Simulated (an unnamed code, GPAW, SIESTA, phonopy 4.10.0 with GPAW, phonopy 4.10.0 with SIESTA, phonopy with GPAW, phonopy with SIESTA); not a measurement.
# NaCl (Pm-3m): zone-centre modes from displaced atoms

Wanted: relaxed cell and Γ modes of NaCl (Pm-3m), from more than one program.

Calculated with the unnamed code; DFT LDA, scalar-relativistic, plane waves, PAW (first level).

## Step 1: Set-up

Symmetry: Pm-3m, No. 221, cubic system. Conventional cell: a = 3.502 Å, b = 3.502 Å, c = 3.502 Å, α = 90.00°, β = 90.00°, γ = 90.00°. Na has 8 Cl at 3.03 Å nearest. Nearest to Cl lie 8 Na at 3.03 Å. Farther neighbours and most contacts between anions are not listed.

Structure file:

```cif
data_structure
_symmetry_space_group_name_H-M 'Pm-3m'
_symmetry_Int_Tables_number 221
_cell_length_a 3.5022
_cell_length_b 3.5022
_cell_length_c 3.5022
_cell_angle_alpha 90.000
_cell_angle_beta 90.000
_cell_angle_gamma 90.000
_cell_volume 42.96
loop_
_atom_site_label
_atom_site_type_symbol
_atom_site_symmetry_multiplicity
_atom_site_Wyckoff_symbol
_atom_site_fract_x
_atom_site_fract_y
_atom_site_fract_z
_atom_site_occupancy
Na1 Na 1 a 0.00000 0.00000 0.00000 1
Cl1 Cl 1 b 0.50000 0.50000 0.50000 1
```

## Step 2: A first look

A cheap run with smearing and empty bands tells whether the crystal has a gap, which sets the smearing width and the k meshes later on.

Input file input.yaml:

```yaml
crystal:
  lattice:
    - [3.50219, 0.0, 0.0]
    - [0.0, 3.50219, 0.0]
    - [0.0, 0.0, 3.50219]
  atoms:
    - { symbol: Na, position: [0.0, 0.0, 0.0] }
    - { symbol: Cl, position: [0.5, 0.5, 0.5] }
kpoints:
  mp_grid: { grid: [6, 6, 6] }
hamiltonian:
  xc: lda
scf:
  occupations: { method: gaussian, width: 0.1 }
output:
  forces: true
  stress: true
  eigenvalues: true
```

The run is started by

```
dft run input.yaml --threads 2 --pin off --max-ram 5120MiB --backend cpu --events-out ev --progress --plain --runs-dir out
```

Planned after this: relaxation; tight relaxation; reference phonons by linear response; forces on displaced atoms, GPAW LDA; from forces to phonons, GPAW LDA; side by side: unnamed-code LDA and GPAW LDA 500; relaxing the cell, SIESTA LDA DZP; displaced cells, SIESTA LDA DZP (own cell); force constants by phonopy, SIESTA LDA DZP (own cell); the two compared: unnamed-code LDA and SIESTA LDA DZP (own cell); forces on displaced atoms, SIESTA LDA SZP; force constants by phonopy, SIESTA LDA SZP; side by side: unnamed-code LDA and SIESTA LDA SZP; the ladder. Settings of the main run: cutoff 420 eV, 8×8×8 k-mesh, fixed occupations.

**Question.** What will these runs give for the highest and lowest optical mode, unnamed-code LDA; and highest optical zone-centre mode (first level)?

With unnamed-code LDA the optical modes of NaCl at the zone centre lie at 113 cm⁻¹, so it is stable at Γ. Without the LO-TO term the highest polar mode is the transverse one. In the first level's cell, GPAW LDA 500 misses unnamed-code LDA by 1.9 %, and SIESTA LDA SZP, the farthest, misses it by 20 % of its highest frequency (root mean square). Each in its own relaxed cell, SIESTA LDA DZP misses unnamed-code LDA by 13 % of its highest frequency (root mean square).

| Property | Result |
| --- | --- |
| volume per atom | 19.1 Å³ |
| gap on the k-mesh | 4.01 eV |
| highest and lowest optical mode, unnamed-code LDA | 113 and 113 cm⁻¹ |
| highest and lowest optical mode, GPAW LDA 500 | 115 and 115 cm⁻¹ |
| highest and lowest optical mode, SIESTA LDA DZP (own cell) | 128 and 128 cm⁻¹ |
| highest and lowest optical mode, SIESTA LDA SZP | 90 and 90 cm⁻¹ |
| highest optical zone-centre mode (no LO-TO term) (first level) | 113.2 cm⁻¹ |

Of the further levels GPAW LDA 500 and SIESTA LDA DZP (own cell) stand closest, 11 % apart by the same measure. Where modes are paired by rank, a crossing of modes can hide larger changes than these shares show. No row of the table has an imaginary mode at the zone centre; other wavevectors were not solved. No LO-TO term was added to the displaced-cell results, so polar modes near Γ lack their splitting. These are harmonic frequencies at zero temperature: anharmonic shifts and linewidths and thermal expansion are left out. The structure comes from a database and need not be the phase that is stable at ambient conditions.

Measured cost of this study's runs, whether or not they are used above (LDA, NaCl, 2 atoms), on shared hosts:

| program | run | k-mesh | cutoff | hardware | runs | wall time |
| --- | --- | --- | --- | --- | --- | --- |
| unnamed code | SCF | 6×6×6 | 420 eV | 2 threads of Arm Neoverse N1 | 1 | 1.1 s |
| unnamed code | cell relaxation | 6×6×6 | 420 eV | 2 threads of Arm Neoverse N1 | 2 | 2.8 to 5.7 s each |
| unnamed code | cell relaxation | 8×8×8 | 420 eV | 2 threads of Arm Neoverse N1 | 1 | 5.3 s |
| unnamed code | DFPT phonons | 8×8×8 | 420 eV | 2 threads of Arm Neoverse N1 | 1 | 20 s |

[Host names and launcher messages were left out of these logs when they were recorded.]

[Logs are printed without paths, hosts, clocks, repeated set-up lines and the standing remarks that a program may print on its own settings, such as how far it seeks lower states.]

[Hosts, paths, dates, database ids (printed as entryN), source tags and the programs' standing remarks are cut or masked in the printed files.]
